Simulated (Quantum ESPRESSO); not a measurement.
# Angle-resolved view of the (001) face of In (6-atom slab), part 2 of 6

Wanted: the bands by layer, the work function or ionisation potential, and valence spectra of the (001) face of In (6-atom slab). Spin–orbit coupling is left out of the bands unless a step names it.

Quantum ESPRESSO 7.5; DFT, PBEsol, plane waves, ultrasoft GBRV pseudopotentials, scalar-relativistic.

So far. Step 2 (The crystal that the slab is cut from): The run ends at a pressure of -2.14 GPa.

### Step 3. Relaxing the atoms

System of this step: In. The cell holds 6 atoms: 6 In. Cell: a = 3.251 Å, b = 3.251 Å, c = 28.369 Å, α = 90.0°, β = 90.0°, γ = 90.0°. It derives from In. How the cell was made: stoichiometric; both faces alike. Regions: L1, 1 atom (1 In); L2, 1 atom (1 In); L3, 1 atom (1 In); mid, 1 atom (1 In); rest, 2 atoms (2 In). Vacuum lies along c.

The cut or typed positions aren't at rest, and spectra shift with geometry, so the relaxation comes first. 2 atoms are held to stand for the bulk.

Contents of relax.in:

```
&control
  calculation = 'relax'
  prefix = 'pes'
  outdir = './tmp'
  pseudo_dir = './pp'
  tprnfor = .true.
  nstep = 45
  forc_conv_thr = 0.00117
/
&system
  ibrav = 0
  nat = 6
  ntyp = 1
  ecutwfc = 40.0
  ecutrho = 200.0
  occupations = 'smearing'
  nbnd = 47
  smearing = 'fd'
  degauss = 0.00367
/
&electrons
  conv_thr = 3.6e-08
  mixing_beta = 0.3
  electron_maxstep = 120
  mixing_mode = 'local-TF'
/
&ions
/
ATOMIC_SPECIES
In 114.8180 in_pbesol_v1.4.uspp.F.UPF
CELL_PARAMETERS angstrom
 3.250940000 0.000000000 0.000000000
 0.000000000 3.250940000 0.000000000
 0.000000000 0.000000000 28.368500000
ATOMIC_POSITIONS crystal
In 1.000000000 1.000000000 0.717997074
In 0.500000000 0.500000000 0.630798245
In 1.000000000 1.000000000 0.543599415 0 0 0
In 0.500000000 0.500000000 0.456400585 0 0 0
In 1.000000000 1.000000000 0.369201755
In 0.500000000 0.500000000 0.282002926
K_POINTS automatic
10 10 1 0 0 0
```

Command:

```sh
> OMP_NUM_THREADS=1 mpirun -n 4 pw.x -nk 4 -in relax.in > relax.out
```

The log of the run:

```text
[banner, memory and clock lines left out]
Program PWSCF v.7.5 starts

          URL

     Message from routine setup:
     using ibrav=0 with symmetry is DISCOURAGED, use correct ibrav instead

     G-vector sticks info

     bravais-lattice index     =            0
     lattice parameter (alat)  =       6.1434  a.u.
     unit-cell volume          =    2023.2562 (a.u.)^3
     number of atoms/cell      =            6
     number of atomic types    =            1
     number of electrons       =        78.00
     number of Kohn-Sham states=           47
     kinetic-energy cutoff     =      40.0000  Ry
     charge density cutoff     =     200.0000  Ry
     scf convergence threshold =      3.6E-08
     mixing beta               =       0.3000
     number of iterations used =            8  local-TF  mixing
     energy convergence thresh.=      1.0E-04
     force convergence thresh. =      1.2E-03
     Exchange-correlation= SLA  PW   PSX  PSC
                           (   1   4  10   8   0   0   0)
     nstep                     =           45

     celldm(1)=   6.143386  celldm(2)=   0.000000  celldm(3)=   0.000000
     celldm(4)=   0.000000  celldm(5)=   0.000000  celldm(6)=   0.000000

     crystal axes: (cart. coord. in units of alat)
               a(1) = (   1.000000   0.000000   0.000000 )
               a(2) = (   0.000000   1.000000   0.000000 )
               a(3) = (   0.000000   0.000000   8.726245 )

     reciprocal axes: (cart. coord. in units 2 pi/alat)
               b(1) = (  1.000000  0.000000  0.000000 )
               b(2) = (  0.000000  1.000000  0.000000 )
               b(3) = (  0.000000  0.000000  0.114597 )

     PseudoPot. # 1 for In read from file:
     ./pp/in_pbesol_v1.4.uspp.F.UPF
     Pseudo is Ultrasoft + core correction, Zval = 13.0
     Generated by new atomic code, or converted to UPF format
     Using radial grid of  889 points,  6 beta functions with:
                l(1) =   0
                l(2) =   0
                l(3) =   1
                l(4) =   1
                l(5) =   2
                l(6) =   2
     Q(r) pseudized with  6 coefficients,  rinner =    1.400   1.400   1.400
                                                       1.400   1.400

     atomic species   valence    mass     pseudopotential
     In               13.00   114.81800     In( 1.00)

     16 Sym. Ops., with inversion, found ( 8 have fractional translation)

   Cartesian axes

     site n.     atom                  positions (alat units)
         1        In     tau(   1) = (   1.0000000   1.0000000   6.2654186  )
         2        In     tau(   2) = (   0.5000000   0.5000000   5.5045002  )
         3        In     tau(   3) = (   1.0000000   1.0000000   4.7435819  )
         4        In     tau(   4) = (   0.5000000   0.5000000   3.9826635  )
         5        In     tau(   5) = (   1.0000000   1.0000000   3.2217451  )
         6        In     tau(   6) = (   0.5000000   0.5000000   2.4608267  )

     number of k points=    21  Fermi-Dirac smearing, width (Ry)=  0.0037
                       cart. coord. in units 2pi/alat
        k(    1) = (   0.0000000   0.0000000   0.0000000), wk =   0.0200000
        k(    2) = (   0.0000000   0.1000000   0.0000000), wk =   0.0800000
        k(    3) = (   0.0000000   0.2000000   0.0000000), wk =   0.0800000
        k(    4) = (   0.0000000   0.3000000   0.0000000), wk =   0.0800000
        k(    5) = (   0.0000000   0.4000000   0.0000000), wk =   0.0800000
        k(    6) = (   0.0000000  -0.5000000   0.0000000), wk =   0.0400000
        k(    7) = (   0.1000000   0.1000000   0.0000000), wk =   0.0800000
        k(    8) = (   0.1000000   0.2000000   0.0000000), wk =   0.1600000
        k(    9) = (   0.1000000   0.3000000   0.0000000), wk =   0.1600000
        k(   10) = (   0.1000000   0.4000000   0.0000000), wk =   0.1600000
        k(   11) = (   0.1000000  -0.5000000   0.0000000), wk =   0.0800000
        k(   12) = (   0.2000000   0.2000000   0.0000000), wk =   0.0800000
        k(   13) = (   0.2000000   0.3000000   0.0000000), wk =   0.1600000
        k(   14) = (   0.2000000   0.4000000   0.0000000), wk =   0.1600000
        k(   15) = (   0.2000000  -0.5000000   0.0000000), wk =   0.0800000
        k(   16) = (   0.3000000   0.3000000   0.0000000), wk =   0.0800000
        k(   17) = (   0.3000000   0.4000000   0.0000000), wk =   0.1600000
        k(   18) = (   0.3000000  -0.5000000   0.0000000), wk =   0.0800000
        k(   19) = (   0.4000000   0.4000000   0.0000000), wk =   0.0800000
        k(   20) = (   0.4000000  -0.5000000   0.0000000), wk =   0.0800000
        k(   21) = (  -0.5000000  -0.5000000   0.0000000), wk =   0.0200000

     Dense  grid:    96641 G-vectors     FFT dimensions: (  30,  30, 243)

     Smooth grid:    69255 G-vectors     FFT dimensions: (  30,  30, 216)

     Initial potential from superposition of free atoms

     starting charge      69.0000, renormalised to      78.0000

     negative rho (up, down):  6.349E-04 0.000E+00
     Starting wfcs are   54 randomized atomic wfcs

     per-process dynamical memory:   103.2 Mb

     Self-consistent Calculation

     iteration #  1     ecut=    40.00 Ry     beta= 0.30
     Davidson diagonalization with overlap
     ethr =  1.00E-02,  avg # of iterations =  7.1

     negative rho (up, down):  2.177E-02 0.000E+00

     total energy              =    -801.99435990 Ry
     estimated scf accuracy    <      40.09972048 Ry

     iteration #  2     ecut=    40.00 Ry     beta= 0.30
     Davidson diagonalization with overlap
     ethr =  1.00E-02,  avg # of iterations =  1.7

     negative rho (up, down):  4.551E-02 0.000E+00

     total energy              =    -798.61319257 Ry
     estimated scf accuracy    <      12.42941156 Ry

     iteration #  3     ecut=    40.00 Ry     beta= 0.30
     Davidson diagonalization with overlap
     ethr =  1.00E-02,  avg # of iterations =  2.0

     negative rho (up, down):  3.688E-02 0.000E+00

     total energy              =    -798.80915525 Ry
     estimated scf accuracy    <       1.73918829 Ry

     iteration #  4     ecut=    40.00 Ry     beta= 0.30
     Davidson diagonalization with overlap
     ethr =  2.23E-03,  avg # of iterations =  2.7

     negative rho (up, down):  2.989E-03 0.000E+00

     total energy              =    -799.04797783 Ry
     estimated scf accuracy    <       0.15156565 Ry

     iteration #  5     ecut=    40.00 Ry     beta= 0.30
     Davidson diagonalization with overlap
     ethr =  1.94E-04,  avg # of iterations =  7.1

     negative rho (up, down):  2.521E-03 0.000E+00

[...]
ATOMIC_POSITIONS (crystal)
In               1.0000000000        1.0000000000        0.7165210811
In               0.5000000000        0.5000000000        0.6308889302
In               1.0000000000        1.0000000000        0.5435994150    0   0   0
In               0.5000000000        0.5000000000        0.4564005850    0   0   0
In               1.0000000000        1.0000000000        0.3691110698
In               0.5000000000        0.5000000000        0.2834789189

     XML data file
     NEW-OLD atomic charge density approx. for the potential

[...]
per-process dynamical memory:   132.2 Mb

     Self-consistent Calculation

[...]
End of self-consistent calculation

[...]
[... cut ...]
1.1254 -11.0861 -11.0861 -11.0505 -11.0505
[...]
k = 0.2000-0.5000 0.0000 (  8640 PWs)   bands (ev):

[...]
k = 0.3000-0.5000 0.0000 (  8658 PWs)   bands (ev):

[...]
k = 0.4000-0.5000 0.0000 (  8688 PWs)   bands (ev):

[...]
k =-0.5000-0.5000 0.0000 (  8688 PWs)   bands (ev):

[...]
the Fermi energy is     3.4431 ev

!    total energy              =    -799.06055699 Ry
[...]
smearing contrib. (-TS)   =      -0.00122453 Ry
     internal energy E=F+TS    =    -799.05933246 Ry

     The total energy is F=E-TS. E is the sum of the following terms:
     one-electron contribution =   -4641.74596243 Ry
     hartree contribution      =    2367.14029924 Ry
     xc contribution           =    -224.17135401 Ry
     ewald contribution        =    1699.71768474 Ry

     convergence has been achieved in  14 iterations

[...]
Forces acting on atoms (cartesian axes, Ry/au):

     atom    1 type  1   force =     0.00000000    0.00000000    0.00123286
     atom    2 type  1   force =     0.00000000    0.00000000   -0.00961338
     atom    3 type  1   force =     0.00000000    0.00000000    0.00225572
     atom    4 type  1   force =     0.00000000    0.00000000   -0.00225572
     atom    5 type  1   force =     0.00000000    0.00000000    0.00961338
     atom    6 type  1   force =     0.00000000    0.00000000   -0.00123286

     Total force =     0.013707     Total SCF correction =     0.000132
     Energy error            =      2.2E-04 Ry
     Gradient error          =      9.6E-03 Ry/Bohr

     number of scf cycles    =  10
     number of bfgs steps    =   9

     energy             old  =    -799.0603404910 Ry
     energy             new  =    -799.0605569861 Ry

     CASE: energy            _new < energy            _old

     new trust radius        =       0.0508619045 bohr
     new conv_thr            =       0.0000000008 Ry

ATOMIC_POSITIONS (crystal)
In               1.0000000000        1.0000000000        0.7103517054
In               0.5000000000        0.5000000000        0.6299536821
In               1.0000000000        1.0000000000        0.5435994150    0   0   0
In               0.5000000000        0.5000000000        0.4564005850    0   0   0
In               1.0000000000        1.0000000000        0.3700463179
In               0.5000000000        0.5000000000        0.2896482946

     XML data file
     NEW-OLD atomic charge density approx. for the potential

[...]
per-process dynamical memory:   132.2 Mb

     Self-consistent Calculation

[...]
total energy              =    -799.06079280 Ry
     estimated scf accuracy    <       0.00009226 Ry

     iteration #  8     ecut=    40.00 Ry     beta= 0.30
     Davidson diagonalization with overlap
     ethr =  1.18E-07,  avg # of iterations =  3.8

     negative rho (up, down):  2.358E-04 0.000E+00

     total energy              =    -799.06080825 Ry
     estimated scf accuracy    <       0.00004486 Ry

     iteration #  9     ecut=    40.00 Ry     beta= 0.30
     Davidson diagonalization with overlap
     ethr =  5.75E-08,  avg # of iterations =  2.4

     negative rho (up, down):  1.852E-04 0.000E+00

     total energy              =    -799.06083964 Ry
     estimated scf accuracy    <       0.00001090 Ry

     iteration # 10     ecut=    40.00 Ry     beta= 0.30
     Davidson diagonalization with overlap
     ethr =  1.40E-08,  avg # of iterations =  4.2

     negative rho (up, down):  1.334E-04 0.000E+00

     total energy              =    -799.06084256 Ry
     estimated scf accuracy    <       0.00000084 Ry

     iteration # 11     ecut=    40.00 Ry     beta= 0.30
     Davidson diagonalization with overlap
     ethr =  1.08E-09,  avg # of iterations =  1.8

     negative rho (up, down):  1.140E-04 0.000E+00

     total energy              =    -799.06084350 Ry
     estimated scf accuracy    <       0.00000055 Ry

     iteration # 12     ecut=    40.00 Ry     beta= 0.30
     Davidson diagonalization with overlap
     ethr =  7.07E-10,  avg # of iterations =  3.0

     negative rho (up, down):  1.155E-04 0.000E+00

     total energy              =    -799.06084360 Ry
     estimated scf accuracy    <       0.00000001 Ry

     iteration # 13     ecut=    40.00 Ry     beta= 0.30
     Davidson diagonalization with overlap
     ethr =  1.60E-11,  avg # of iterations =  2.6

     negative rho (up, down):  1.121E-04 0.000E+00

     total energy              =    -799.06084359 Ry
     estimated scf accuracy    <          4.1E-09 Ry

     iteration # 14     ecut=    40.00 Ry     beta= 0.30
     Davidson diagonalization with overlap
     ethr =  5.20E-12,  avg # of iterations =  2.2

     negative rho (up, down):  1.083E-04 0.000E+00

     total energy              =    -799.06084360 Ry
     estimated scf accuracy    <          1.4E-09 Ry

     iteration # 15     ecut=    40.00 Ry     beta= 0.30
     Davidson diagonalization with overlap
     ethr =  1.81E-12,  avg # of iterations =  3.2

     negative rho (up, down):  1.079E-04 0.000E+00

     End of self-consistent calculation

[...]
k = 0.0000 0.4000 0.0000 (  8640 PWs)   bands (ev):

[...]
k = 0.0000-0.5000 0.0000 (  8628 PWs)   bands (ev):

[...]
3.5070   3.5070   5.7052   5.7052   7.5699   7.5699   9.3247

          k = 0.1000 0.1000 0.0000 (  8607 PWs)   bands (ev):

[...]
6.8719   7.0786   7.1020   7.1849   7.5812   7.8957   7.9941

          k = 0.1000 0.2000 0.0000 (  8618 PWs)   bands (ev):

[...]
5.4879   6.3564   6.7595   7.2826   7.6256   7.6537   7.9742

          k = 0.1000 0.3000 0.0000 (  8650 PWs)   bands (ev):

[...]
4.4202   5.0899   6.0078   6.9609   7.5102   8.0663   8.3758

          k = 0.1000 0.4000 0.0000 (  8664 PWs)   bands (ev):

[...]
3.8672   4.2770   5.4694   6.1654   7.7005   8.0315   9.1186

          k = 0.1000-0.5000 0.0000 (  8648 PWs)   bands (ev):

[...]
3.6352   3.6352   5.8349   5.8349   7.6600   7.6600   9.3700

          k = 0.2000 0.2000 0.0000 (  8623 PWs)   bands (ev):

[...]
-3.6630  -2.4039  -0.8878   0.5532   2.8217   4.1285   4.6491   4.9311
     5.0524   5.5507   5.9393   5.9943   6.8987   7.1671   7.2906

          k = 0.2000 0.3000 0.0000 (  8637 PWs)   bands (ev):

   -11.2386 -11.2114 -11.1822 -11.1804 -11.1623 -11.1451 -11.1307 -11.1146
   -11.1123 -11.0998 -11.0812 -11.0698 -11.0453 -11.0383 -11.0319 -11.0142
   -10.9950 -10.9938 -10.9769 -10.9757 -10.9560 -10.9332 -10.9282 -10.8941
   -10.8866 -10.8739 -10.8708 -10.8600 -10.8206 -10.7994  -4.1137  -3.7450
    -2.8759  -1.6413  -0.1993   0.9645   2.7293   2.7670   3.5938   3.6813
     4.8361   5.0612   5.7741   6.1300   6.3165   6.7519   7.5820

          k = 0.2000 0.4000 0.0000 (  8640 PWs)   bands (ev):

   -11.2518 -11.2314 -11.2106 -11.2049 -11.1749 -11.1706 -11.1596 -11.1369
   -11.1258 -11.1168 -11.0898 -11.0810 -11.0603 -11.0398 -11.0155 -11.0133
   -11.0103 -10.989
```

Elapsed: 7.8 min, on 4 MPI ranks of AMD EPYC 9R45, shared host; 31 min of CPU time.

The steps of the relaxation:

| step | energy less that of the first step (eV) | largest force (eV/Å) |
| --- | --- | --- |
| 1 | 0.0000 | 0.2047 |
| 2 | -0.0017 | 0.2019 |
| 3 | -0.0036 | 0.1965 |
| 4 | -0.0063 | 0.1895 |
| 5 | -0.0101 | 0.1786 |
| 6 | -0.0155 | 0.1625 |
| 7 | -0.0224 | 0.1332 |
| 8 | -0.0305 | 0.1223 |
| 9 | -0.0375 | 0.2022 |
| 10 | -0.0405 | 0.2472 |
| 11 | -0.0444 | 0.2603 |
| 12 | -0.0509 | 0.2518 |
| 13 | -0.0627 | 0.1906 |
| 14 | -0.0718 | 0.1146 |
| 15 | -0.0731 | 0.1131 |

The atoms that moved most (Å):

| atom | dx | dy | dz | length |
| --- | --- | --- | --- | --- |
| In1 | 0.000 | 0.000 | -0.306 | 0.306 |
| In6 | 0.000 | 0.000 | 0.306 | 0.306 |
| In2 | 0.000 | 0.000 | -0.149 | 0.149 |
| In5 | 0.000 | 0.000 | 0.149 | 0.149 |

The relaxed structure:

```cif
data_structure
_symmetry_space_group_name_H-M 'P 1'
_symmetry_Int_Tables_number 1
_cell_length_a 3.2509
_cell_length_b 3.2509
_cell_length_c 28.3685
_cell_angle_alpha 90.000
_cell_angle_beta 90.000
_cell_angle_gamma 90.000
_cell_volume 299.82
loop_
_atom_site_label
_atom_site_type_symbol
_atom_site_fract_x
_atom_site_fract_y
_atom_site_fract_z
_atom_site_occupancy
In1 In 0.00000 0.00000 0.70722 1
In2 In 0.50000 0.50000 0.62556 1
In3 In 0.00000 0.00000 0.54360 1
In4 In 0.50000 0.50000 0.45640 1
In5 In 0.00000 0.00000 0.37444 1
In6 In 0.50000 0.50000 0.29278 1
```

Numbers from this step:

| Property | Result |
| --- | --- |
| free energy | -10871.8054 eV |
| Fermi energy | 3.415 eV |

The relaxation ends 12 meV an atom lower, with a reported largest force of 0.11 eV/Å.

[end of part 2 of 6]

[Logs are printed without paths, hosts, clocks, repeated set-up lines and the standing remarks that a program may print on its own settings, such as how far it seeks lower states.]

[Hosts, paths, dates, database ids (printed as entryN), source tags and the programs' standing remarks are cut or masked in the printed files.]

[Maps of the electrostatic potential energy from the unnamed code leave out the sawtooth potential of an applied field or a dipole correction, so their vacuum need not be flat; work functions include it.]
